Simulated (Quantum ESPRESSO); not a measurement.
# BaF2 (Frankdicksonite): phonons by level of theory, part 4 of 7

Aim: how far do the phonons of BaF2 (Frankdicksonite) hang on the functional and the potentials?

Quantum ESPRESSO 7.5; DFT LDA, scalar-relativistic, plane waves, PseudoDojo norm-conserving pseudopotentials.

So far, mean static dielectric tensor (ions relaxed, fixed cell): step 6 (modes with the sum rule) 7.43; step 11 (PBE PseudoDojo norm-conserving, cell volume +10.2 %) 8.75.

**14. Relaxing the cell and atoms, PBE+D3(BJ), GBRV ultrasoft**

The potential files change with the level, under the same file names as before.

This step: DFT PBE+D3(BJ), scalar-relativistic, plane waves, GBRV ultrasoft pseudopotentials (Quantum ESPRESSO 7.5).

relax.in

```
 &control
    calculation='vc-relax',
    prefix='x',
    outdir='./tmp',
    pseudo_dir='./pseudo',
    tprnfor=.true.,
    tstress=.true.,
    forc_conv_thr=2.0d-05,
    etot_conv_thr=1.0d-07,
    nstep=40,
 /
 &system
    ibrav=0,
    nat=3,
    ntyp=2,
    ecutwfc=54,
    ecutrho=324.0,
    occupations='fixed',
    nbnd=14,
    vdw_corr='grimme-d3',
    dftd3_version=4,
    dftd3_threebody=.false.,
 /
 &electrons
    conv_thr=1.0d-11,
    mixing_beta=0.7,
    electron_maxstep=100,
 /
 &ions
 /
 &cell
    press_conv_thr=0.2,
 /
ATOMIC_SPECIES
 Ba    137.3270  Ba.upf
 F      18.9984  F.upf
CELL_PARAMETERS angstrom
    -3.029967808    0.000000000    3.029967808
     0.000000000    3.029967808    3.029967808
    -3.029967808    3.029967808    0.000000000
ATOMIC_POSITIONS crystal
 Ba     0.000000000   0.000000000   0.000000000
 F      0.750000000   0.750000000   0.750000000
 F      0.250000000   0.250000000   0.250000000
K_POINTS automatic
 8 8 8 0 0 0
```

Command:

```sh
$ OMP_NUM_THREADS=1 mpirun -n 4 pw.x -nk 4 -in relax.in > relax.out
```

Log:

```text
[banners, grids, parts of the stress and lines that vanish by symmetry left out]
[banner, memory and clock lines left out]
Program PWSCF v.7.5

[...]
kinetic-energy cutoff     =      54.0000  Ry
     charge density cutoff     =     324.0000  Ry
     scf convergence threshold =      1.0E-11
[...]
energy convergence thresh.=      1.0E-07
     force convergence thresh. =      2.0E-05
     press convergence thresh. =      2.0E-01
     Exchange-correlation=  SLA  PW   PBX  PBC
                           (   1   4   3   4   0   0   0)
[...]
48 Sym. Ops., with inversion, found
[...]
number of k points=    29
[...]
End of self-consistent calculation
[...]
highest occupied, lowest unoccupied level (ev):     3.8804   10.9840
!    total energy              =    -168.07528022 Ry
[...]
convergence has been achieved in  12 iterations
[...]
scf convergence threshold =      1.0E-13
[...]
press convergence thresh. =      2.0E-01
     Exchange-correlation=  SLA  PW   PBX  PBC
                           (   1   4   3   4   0   0   0)
[...]
48 Sym. Ops., with inversion, found
[...]
number of k points=    29
[...]
c_bands:  1 eigenvalues not converged
[...]
End of self-consistent calculation
[...]
highest occupied, lowest unoccupied level (ev):     3.0586    9.7965
!    total energy              =    -168.08133480 Ry
[...]
convergence has been achieved in  15 iterations
[...]
atom    1 type  1   force =     0.00000000    0.00000000    0.00000000
     atom    2 type  2   force =     0.00000000   -0.00000000    0.00000000
     atom    3 type  2   force =    -0.00000000    0.00000000   -0.00000000
     Total force =     0.000000     Total SCF correction =     0.000000
[...]
total   stress  (Ry/bohr**3)                   (kbar)     P=       -0.05
[...]
XML data file, charge density, pseudopotentials, collected wavefunctions
```

It took 58 s on 4 MPI ranks of Arm Neoverse V1, shared host.

Step by step:

```tsv
step	energy less that of the first step (eV)	largest force (eV/Å)	pressure (GPa)	volume (Å³)
1	0.0000	0.0000	5.82	55.63
2	-0.0482	0.0000	3.51	57.30
3	-0.0761	0.0000	1.33	59.17
4	-0.0815	0.0000	0.12	60.38
5	-0.0816	0.0000	0.01	60.50
6	-0.0816	0.0000	0.00	60.51
7	-0.0824	0.0000	-0.01	60.51
```

```tsv
conventional cell, symmetrised	before	after	change
a (Å)	6.060	6.232	+2.8 %
b (Å)	6.060	6.232	+2.8 %
c (Å)	6.060	6.232	+2.8 %
volume (Å³/atom)	18.54	20.17	+8.8 %
```

The relaxed structure:

```xyz
3
Lattice="-3.1160 0.0000 3.1160 0.0000 3.1160 3.1160 -3.1160 3.1160 0.0000" Properties=species:S:1:pos:R:3 pbc="T T T"
Ba    0.0000    0.0000    0.0000
F    -4.6740    4.6740    4.6740
F    -1.5580    1.5580    1.5580
```

This step gave:

```
volume per atom   : 20.17 Å³
pressure          : -0.005 GPa
gap on the k-mesh : 6.738 eV
```

The volume changes by +8.8 % from the cell with which this run began.

**15. Self-consistent run for the response, PBE+D3(BJ), GBRV ultrasoft**

scf.in

```
 &control
    calculation='scf',
    prefix='x',
    outdir='./tmp',
    pseudo_dir='./pseudo',
    tprnfor=.true.,
    tstress=.true.,
 /
 &system
    ibrav=0,
    nat=3,
    ntyp=2,
    ecutwfc=45.0,
    ecutrho=270.0,
    occupations='fixed',
    nbnd=14,
    vdw_corr='grimme-d3',
    dftd3_version=4,
    dftd3_threebody=.false.,
 /
 &electrons
    conv_thr=1.0d-12,
    mixing_beta=0.7,
    electron_maxstep=100,
 /
ATOMIC_SPECIES
 Ba    137.3270  Ba.upf
 F      18.9984  F.upf
CELL_PARAMETERS angstrom
    -3.116018242    0.000000000    3.116018242
     0.000000000    3.116018242    3.116018242
    -3.116018242    3.116018242    0.000000000
ATOMIC_POSITIONS crystal
 Ba     0.000000000   0.000000000   0.000000000
 F      0.750000000   0.750000000   0.750000000
 F      0.250000000   0.250000000   0.250000000
K_POINTS automatic
 8 8 8 0 0 0
```

Command:

```sh
$ OMP_NUM_THREADS=1 mpirun -n 4 pw.x -nk 4 -in scf.in > scf.out
```

Log:

```text
[banners, grids, parts of the stress and lines that vanish by symmetry left out]
[banner, memory and clock lines left out]
Program PWSCF v.7.5

[...]
kinetic-energy cutoff     =      45.0000  Ry
     charge density cutoff     =     270.0000  Ry
     scf convergence threshold =      1.0E-12
[...]
Exchange-correlation=  SLA  PW   PBX  PBC
                           (   1   4   3   4   0   0   0)
[...]
48 Sym. Ops., with inversion, found
[...]
number of k points=    29
[...]
End of self-consistent calculation
[...]
highest occupied, lowest unoccupied level (ev):     3.0586    9.7965
!    total energy              =    -168.08119399 Ry
[...]
convergence has been achieved in  19 iterations
[...]
atom    1 type  1   force =     0.00000000    0.00000000    0.00000000
     atom    2 type  2   force =    -0.00000000   -0.00000000   -0.00000000
     atom    3 type  2   force =    -0.00000000   -0.00000000    0.00000000
     Total force =     0.000000     Total SCF correction =     0.000000
[...]
total   stress  (Ry/bohr**3)                   (kbar)     P=       -0.03
[...]
XML data file, charge density, pseudopotentials, collected wavefunctions
```

It took 12 s on 4 MPI ranks.

This step gave:

```
pressure : -0.003000 GPa
```

**16. Hessian of the dispersion term, PBE+D3(BJ), GBRV ultrasoft**

The dispersion term is no part of the electronic response, so its second derivatives are made apart and read by ph.x.

d3hess.in

```
 &input
    prefix='x',
    outdir='./tmp',
    step=0.001,
 /
```

Command:

```sh
$ d3hess.x -in d3hess.in > d3hess.out
```

Log:

```text
[banner, memory and clock lines left out]
Program d3hess v.7.5

     ./tmp/x.save/

     IMPORTANT: XC functional enforced from input :
     Exchange-correlation= PBE
                           (   1   4   3   4   0   0   0)
     Any further DFT definition will be discarded
     Please, verify this is what you really want

     G-vector sticks info

     negative rho (up, down):  8.831E-02 0.000E+00

     Differentiation step:           0.001000000000
     DFT-D3 version:    4
     DFT-D3 threebody: F
     Using a general (and memory consuming) algorithm for any q

 |G(force)| =   5.1689751209976270E-003  supercell gradient
 |G(force)| =   6.6867884097013224E-009  supercell gradient for atoms in the unit cell
 |G(force)| =   6.6867884097013224E-009  unit cell gradient

     Number of images for CN:    6   6   6

     Number of images for VdW:   14  14  14

     DFT-D3 dispersion forces in the unit cell:
     atom    1 type  1   force =     0.00000000   -0.00000000   -0.00000000
     atom    2 type  2   force =    -0.00000000    0.00000000    0.00000000
     atom    3 type  2   force =     0.00000000   -0.00000000   -0.00000000

     Number of cells replicated along each semiaxis:   14  14  14

     Number of cells used for Hessian allocations:   14  14  14
     Number of cells in the supercell (Hessian):     24389
     Number of atoms in the supercell (Hessian):     73167
     Hessian allocation dimensions:   1975509

     Three body terms in DFT-D3 disabled for Hessian calculation
     Displacement step:    1   1  -1

 |G(force)| =   7.5118113919277578E-003  supercell gradient
 |G(force)| =   1.3384842437586851E-007  supercell gradient for atoms in the unit cell
 |G(force)| =   1.3384842437586851E-007  unit cell gradient
     Displacement step:    1   1   1

 |G(force)| =   7.5118015368834824E-003  supercell gradient
 |G(force)| =   1.3384842437434219E-007  supercell gradient for atoms in the unit cell
 |G(force)| =   1.3384842437434219E-007  unit cell gradient
 |H(unit cell)| =   2.6769684875021072E-007
     Displacement step:    1   2  -1

 |G(force)| =   7.5118015368835214E-003  supercell gradient
 |G(force)| =   1.3384842437500263E-007  supercell gradient for atoms in the unit cell
 |G(force)| =   1.3384842437500263E-007  unit cell gradient
     Displacement step:    1   2   1

 |G(force)| =   7.5118113919277214E-003  supercell gradient
 |G(force)| =   1.3384842437621566E-007  supercell gradient for atoms in the unit cell
 |G(force)| =   1.3384842437621566E-007  unit cell gradient
 |H(unit cell)| =   2.6769684875121827E-007
     Displacement step:    1   3  -1

 |G(force)| =   7.5118015368835292E-003  supercell gradient
 |G(force)| =   1.3384842437410335E-007  supercell gradient for atoms in the unit cell
 |G(force)| =   1.3384842437410335E-007  unit cell gradient
     Displacement step:    1   3   1

 |G(force)| =   7.5118113919277725E-003  supercell gradient
 |G(force)| =   1.3384842437585110E-007  supercell gradient for atoms in the unit cell
 |G(force)| =   1.3384842437585110E-007  unit cell gradient
 |H(unit cell)| =   2.6769684874995444E-007
     Displacement step:    2   1  -1

 |G(force)| =   5.1690965621175033E-003  supercell gradient
 |G(force)| =   5.8701394786525920E-008  supercell gradient for atoms in the unit cell
 |G(force)| =   5.8701394786525920E-008  unit cell gradient
     Displacement step:    2   1   1

 |G(force)| =   5.1690004050842777E-003  supercell gradient
 |G(force)| =   5.1180596262292200E-008  supercell gradient for atoms in the unit cell
 |G(force)| =   5.1180596262292200E-008  unit cell gradient
 |H(unit cell)| =   1.0404033020929646E-007
     Displacement step:    2   2  -1

 |G(force)| =   5.1690004050842613E-003  supercell gradient
 |G(force)| =   5.1180596262142083E-008  supercell gradient for atoms in the unit cell
 |G(force)| =   5.1180596262142083E-008  unit cell gradient
     Displacement step:    2   2   1

 |G(force)| =   5.1690965621175346E-003  supercell gradient
 |G(force)| =   5.8701394786188960E-008  supercell gradient for atoms in the unit cell
 |G(force)| =   5.8701394786188960E-008  unit cell gradient
 |H(unit cell)| =   1.0404033020920143E-007
     Displacement step:    2   3  -1

 |G(force)| =   5.1690004050842656E-003  supercell gradient
 |G(force)| =   5.1180596262724160E-008  supercell gradient for atoms in the unit cell
 |G(force)| =   5.1180596262724160E-008  unit cell gradient
     Displacement step:    2   3   1

 |G(force)| =   5.1690965621175172E-003  supercell gradient
 |G(force)| =   5.8701394786809220E-008  supercell gradient for atoms in the unit cell
 |G(force)| =   5.8701394786809220E-008  unit cell gradient
 |H(unit cell)| =   1.0404033020922777E-007
     Displacement step:    3   1  -1

 |G(force)| =   5.1613197512442770E-003  supercell gradient
 |G(force)| =   5.1180596261977017E-008  supercell gradient for atoms in the unit cell
 |G(force)| =   5.1180596261977017E-008  unit cell gradient
     Displacement step:    3   1   1

 |G(force)| =   5.1612834159616445E-003  supercell gradient
 |G(force)| =   5.8701394787674093E-008  supercell gradient for atoms in the unit cell
 |G(force)| =   5.8701394787674093E-008  unit cell gradient
 |H(unit cell)| =   1.0404033020937863E-007
     Displacement step:    3   2  -1

 |G(force)| =   5.1612834159616436E-003  supercell gradient
 |G(force)| =   5.8701394787739229E-008  supercell gradient for atoms in the unit cell
 |G(force)| =   5.8701394787739229E-008  unit cell gradient
     Displacement step:    3   2   1

 |G(force)| =   5.1613197512442779E-003  supercell gradient
 |G(force)| =   5.1180596261998431E-008  supercell gradient for atoms in the unit cell
 |G(force)| =   5.1180596261998431E-008  unit cell gradient
 |H(unit cell)| =   1.0404033020895494E-007
     Displacement step:    3   3  -1

 |G(force)| =   5.1612834159616800E-003  supercell gradient
 |G(force)| =   5.8701394787828882E-008  supercell gradient for atoms in the unit cell
 |G(force)| =   5.8701394787828882E-008  unit cell gradient
     Displacement step:    3   3   1

 |G(force)| =   5.1613197512443074E-003  supercell gradient
 |G(force)| =   5.1180596262158534E-008  supercell gradient for atoms in the unit cell
 |G(force)| =   5.1180596262158534E-008  unit cell gradient
 |H(unit cell)| =   1.0404033020935584E-007

     Writing Hessian on file: ./tmp/x.hess

Note: The following floating-point exceptions are signalling: IEEE_UNDERFLOW_FLAG
```

It took 2.3 s on 1 thread.

**17. Linear response at Γ, PBE+D3(BJ), GBRV ultrasoft**

It starts from a fresh copy of the ground state of step 15.

ph.in

```
phonons
 &inputph
    prefix='x',
    outdir='./tmp',
    fildyn='g.dyn',
    tr2_ph=1.0d-18,
    epsil=.true.,
 /
0.000000000000 0.000000000000 0.000000000000
```

Command:

```sh
$ OMP_NUM_THREADS=1 mpirun -n 4 ph.x -nk 4 -in ph.in > ph.out
```

Log:

```text
[banners, grids, parts of the stress and lines that vanish by symmetry left out]
[banner, memory and clock lines left out]
Program PHONON v.7.5

[...]
Exchange-correlation= PBE
                           (   1   4   3   4   0   0   0)
[...]
kinetic-energy cut-off    =      45.0000  Ry
     charge density cut-off    =     270.0000  Ry
     convergence threshold     =      1.0E-18
[...]
Exchange-correlation= PBE
                           (   1   4   3   4   0   0   0)
[...]
q = (   0.0000000   0.0000000   0.0000000 )
     49 Sym.Ops. (with q -> -q+G )
     G cutoff =  474.2766  (  30731 G-vectors)     FFT grid: ( 45, 45, 45)
     G cutoff =  316.1844  (  16625 G-vectors)  smooth grid: ( 36, 36, 36)
     number of k points=    29
[...]
Mode symmetry, O_h (m-3m)  point group:
[...]
Dielectric constant
[...]
End of electric fields calculation
          Dielectric constant in cartesian axis
[...]
Effective charges Sum: Mean:        0.00057
[...]
Effective charges (d Force / dE) in cartesian axis with asr applied:
           atom    1  Ba    Mean Z*:        2.59354
[...]
atom    2  F     Mean Z*:       -1.29677
[...]
atom    3  F     Mean Z*:       -1.29677
[...]
q = (    0.000000000   0.000000000   0.000000000 )
[...]
freq (    1) =       0.036609 [THz] =       1.221157 [cm-1]
     freq (    2) =       0.036609 [THz] =       1.221157 [cm-1]
     freq (    3) =       0.036609 [THz] =       1.221157 [cm-1]
     freq (    4) =       5.268609 [THz] =     175.741887 [cm-1]
     freq (    5) =       5.268609 [THz] =     175.741887 [cm-1]
     freq (    6) =       5.268609 [THz] =     175.741887 [cm-1]
     freq (    7) =       7.150688 [THz] =     238.521285 [cm-1]
     freq (    8) =       7.150688 [THz] =     238.521285 [cm-1]
     freq (    9) =       7.150688 [THz] =     238.521285 [cm-1]
[...]
Mode symmetry, O_h (m-3m)  point group:
     freq (   1-   3) =          1.2  [cm-1]   --> T_1u G_15  G_4- I
     freq (   4-   6) =        175.7  [cm-1]   --> T_1u G_15  G_4- I
     freq (   7-   9) =        238.5  [cm-1]   --> T_2g G_25' G_5+ R
```

It took 2.6 min on 4 MPI ranks; 10 min of CPU time.

Numbers from this step:

```yaml
miss_of_the_charge_sum_rule: 5.70e-4 e
largest_acoustic_frequency_at_the_zone_centre_before_the_sum_rule: 1.22 cm⁻¹
highest_optical_zone_centre_mode_no_lo_to_term: 238.5 cm⁻¹
lowest_optical_zone_centre_mode: 175.7 cm⁻¹
mean_high_frequency_dielectric_constant: 2.346
largest_born_charge_in_size_third_of_the_trace: 2.594 e
```

Born charge (rows field, columns displacement), before the sum rule (e), principal values of the symmetric part by kind of site:

```tsv
atom	atoms with these values	low	middle	high	mean
Ba1	1	2.59	2.59	2.59	2.59
F2	2	-1.30	-1.30	-1.30	-1.30
```

In full for Ba1:

```
2.59 0.00 0.00
0.00 2.59 0.00
0.00 0.00 2.59
```

The acoustic modes at Γ come out as far as 1.2 cm⁻¹ from zero, where they should vanish, a small numerical error; the Born charges miss their sum rule by 5.7e-4 e, which is good.

**18. Modes with the sum rule, PBE+D3(BJ), GBRV ultrasoft**

dynmat.in

```
 &input
    fildyn='g.dyn',
    asr='simple',
    fileig='dynmat.eig',
    lperm=.true.,
 /
```

Command:

```sh
$ dynmat.x -in dynmat.in > dynmat.out
```

Log:

```text
[banners, grids, parts of the stress and lines that vanish by symmetry left out]
[banner, memory and clock lines left out]
Program DYNMAT v.7.5

     Reading Dynamical Matrix from file g.dyn
     ...Force constants read
     ...epsilon and Z* read
     A direction for q was not specified:TO-LO splitting will be absent

     Polarizability (A^3 units)
     multiply by 0.690231 for Clausius-Mossotti correction
         6.483142    0.000000    0.000000
         0.000000    6.483142   -0.000000
[...]
IR activities are in (D/A)^2/amu units

# mode   [cm-1]    [THz]      IR
    1     -0.00   -0.0000    0.0000
    2     -0.00   -0.0000    0.0000
[...]
8    238.52    7.1508    0.0000
    9    238.52    7.1508    0.0000

Electronic dielectric permittivity tensor (relative, adimensional)
[...]
... with zone-center polar mode contributions
[...]
0.000000    8.296867   -0.000000
        -0.000000   -0.000000    8.296867

[end of the log left out, with the tail of the file of modes that dynmat.x writes under the same name]
```

Wall time 0.47 s (1 thread).

This step gave:

| Item | Value |
| --- | --- |
| mean static dielectric constant | 8.297 |

Unit eigenvectors of the mass-weighted matrix after the sum rule; no LO-TO term. Modes at Γ, with each element's share of the kinetic energy:

```tsv
mode	frequency (cm⁻¹)	symmetry	Ba %	F %
1	0.0	acoustic	78	22
2	0.0	acoustic	78	22
3	0.0	acoustic	78	22
4	175.7	T1u	22	78
5	175.7	T1u	22	78
6	175.7	T1u	22	78
7	238.5	T2g	0	100
8	238.5	T2g	0	100
9	238.5	T2g	0	100
```

With PBE+D3(BJ) and GBRV ultrasoft the highest optical mode lies at 239 cm⁻¹, -7.8 % from the first level, in a cell 8.8 % larger.

**19. A frozen mode, PBE+D3(BJ), GBRV ultrasoft**

The atoms are moved along one mode, by 0.015 Å at most in any Cartesian component, and the restoring forces give its frequency without the response code: a check of the response kernel of this functional.

frozen.in

```
 &control
    calculation='scf',
    prefix='x',
    outdir='./tmp',
    pseudo_dir='./pseudo',
    tprnfor=.true.,
 /
 &system
    ibrav=0,
    nat=3,
    ntyp=2,
    ecutwfc=45.0,
    ecutrho=270.0,
    occupations='fixed',
    nbnd=14,
    vdw_corr='grimme-d3',
    dftd3_version=4,
    dftd3_threebody=.false.,
 /
 &electrons
    conv_thr=1.0d-11,
    mixing_beta=0.7,
    electron_maxstep=100,
 /
ATOMIC_SPECIES
 Ba    137.3270  Ba.upf
 F      18.9984  F.upf
CELL_PARAMETERS angstrom
    -3.116018242    0.000000000    3.116018242
     0.000000000    3.116018242    3.116018242
    -3.116018242    3.116018242    0.000000000
ATOMIC_POSITIONS crystal
 Ba     0.000000000   0.000000000   0.000000000
 F      0.749716326   0.750283674   0.745469838
 F      0.250283674   0.249716326   0.254530162
K_POINTS automatic
 8 8 8 0 0 0
```

Command:

```sh
$ OMP_NUM_THREADS=1 mpirun -n 4 pw.x -nk 4 -in frozen.in > frozen.out
```

Log:

```text
[banners, grids, parts of the stress and lines that vanish by symmetry left out]
[banner, memory and clock lines left out]
Program PWSCF v.7.5

[...]
kinetic-energy cutoff     =      45.0000  Ry
     charge density cutoff     =     270.0000  Ry
     scf convergence threshold =      1.0E-11
[...]
Exchange-correlation=  SLA  PW   PBX  PBC
                           (   1   4   3   4   0   0   0)
[...]
2 Sym. Ops., with inversion, found
[...]
number of k points=   260
[...]
End of self-consistent calculation
[...]
highest occupied, lowest unoccupied level (ev):     3.0606    9.7953
!    total energy              =    -168.08107708 Ry
[...]
convergence has been achieved in  13 iterations
[...]
atom    1 type  1   force =     0.00000000    0.00000000    0.00000000
     atom    2 type  2   force =    -0.00232028    0.00204664   -0.00006528
     atom    3 type  2   force =     0.00232028   -0.00204664    0.00006528
     Total force =     0.004376     Total SCF correction =     0.000000

     XML data file, charge density, pseudopotentials, collected wavefunctions
```

The job ended after 44 s (4 MPI ranks; 3 min of CPU time).

Numbers from this step:

```
gap on the k-mesh              : 6.735 eV
frequency from the forces      : 238.6 cm⁻¹
frequency from linear response : 238.5 cm⁻¹
```

The forces give 238.6 cm⁻¹ against 238.5 cm⁻¹ from linear response after the sum rule.

(Continued in part 5 of 7.)

[Host names and launcher messages were left out of these logs when they were recorded.]

[Logs are printed without paths, hosts, clocks, repeated set-up lines and the standing remarks that a program may print on its own settings, such as how far it seeks lower states.]

[Hosts, paths, dates, database ids (printed as entryN), source tags and the programs' standing remarks are cut or masked in the printed files.]
